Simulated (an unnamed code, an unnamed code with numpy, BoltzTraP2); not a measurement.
# AlGaN2: Seebeck coefficient, 600 K against p-type doping, fitted and tested on a withheld row

System: AlGaN2, 1 Al, 1 Ga and 2 N in the cell, space group P3m1. Cell as run: a = 3.119, b = 3.119, c = 5.053 Å, angles 90.0, 90.0, 120.0°, 4 atoms. From the study “AlGaN2: band edges, effective masses and transport”.

Method: DFT LDA, scalar-relativistic, plane waves, PAW (unnamed code). Settings shared by all rows: cutoff 420 eV. Semilocal functionals usually give gaps that are too small, and light masses that are too light along with them. Spin–orbit coupling is left out, which can shift and split bands of the heavier elements.

Boltzmann transport in rigid bands with a constant relaxation time, without phonon drag. Mean of the diagonal.

Results; the value marked ? is withheld:

| p-type doping (cm⁻³) | Seebeck coefficient, 600 K (μV/K) |
| --- | --- |
| 1.000e17 | 933.2 |
| 1.000e18 | ? |
| 3.000e18 | 640.2 |
| 1.000e19 | 536.6 |
| 3.000e19 | 442.6 |
| 1.000e20 | 341.0 |
| 3.000e20 | 252.2 |
| 1.000e21 | 164.9 |

**Question.** What Seebeck coefficient, 600 K should the row at p-type doping = 1.000e18 cm⁻³ hold? Fit a suitable law to the other rows.

**Law.** For a non-degenerate semiconductor the Seebeck coefficient moves by (k/e) ln 10 = 198 μV/K for each decade of carriers, a straight line in log10 n. Only rows with |S| over 200 μV/K (a picked bound, near the onset of degeneracy) and past any maximum of |S| are used. In symbols, S = c0 + c1 log10 n, with Seebeck coefficient, 600 K in μV/K.

**Fit.** Least squares on 6 rows: the means are 19.0718 for log10 n and 524.3 for the value; the sums about the means are Sxx = 7.65163 and Sxy = -1502.58. So c1 = Sxy/Sxx = -196.374 and c0 = 524.3 − c1 × 19.0718 = 4269.51.

| p-type doping (cm⁻³) | log10 n | computed | fit | computed − fit |
| --- | --- | --- | --- | --- |
| 1.000e17 | 17 | 933.2 | 931.15 | 2.05 |
| 3.000e18 | 18.477 | 640.2 | 641.11 | -0.91 |
| 1.000e19 | 19 | 536.6 | 538.40 | -1.80 |
| 3.000e19 | 19.477 | 442.6 | 444.73 | -2.13 |
| 1.000e20 | 20 | 341.0 | 342.03 | -1.03 |
| 3.000e20 | 20.477 | 252.2 | 248.36 | 3.84 |

The slope is -196 μV/K a decade, 99 % of the non-degenerate 198.

**Prediction.** At p-type doping = 1.000e18 cm⁻³, log10 n = 18, so the law predicts 734.78 μV/K. The computed value is 734.8 μV/K, within one unit of its last digit of the prediction. The row lies between fitted rows, so this is an interpolation. The miss is of the size of the rounding of the printed values.

Measured cost of this study's runs, whether or not they are used above (unnamed code, LDA, AlGaN2, 4 atoms, cutoff 420 eV), all on 2 threads of Arm Neoverse V2, shared host:

| run | k-mesh | dense mesh | runs | wall time |
| --- | --- | --- | --- | --- |
| SCF | 6×6×4 | – | 1 | 1.4 s |
| cell relaxation | 9×9×6 | – | 2 | 6.8 to 20 s each |
| SCF, dense-mesh levels and bands, from a saved state | 9×9×6 | 18×18×10 | 1 | 13 s |
| SCF and states at listed k-points, from a saved state | 9×9×6 | – | 1 | 5.9 s |

[Hosts, paths, dates, database ids (printed as entryN), source tags and the programs' standing remarks are cut or masked in the printed files.]
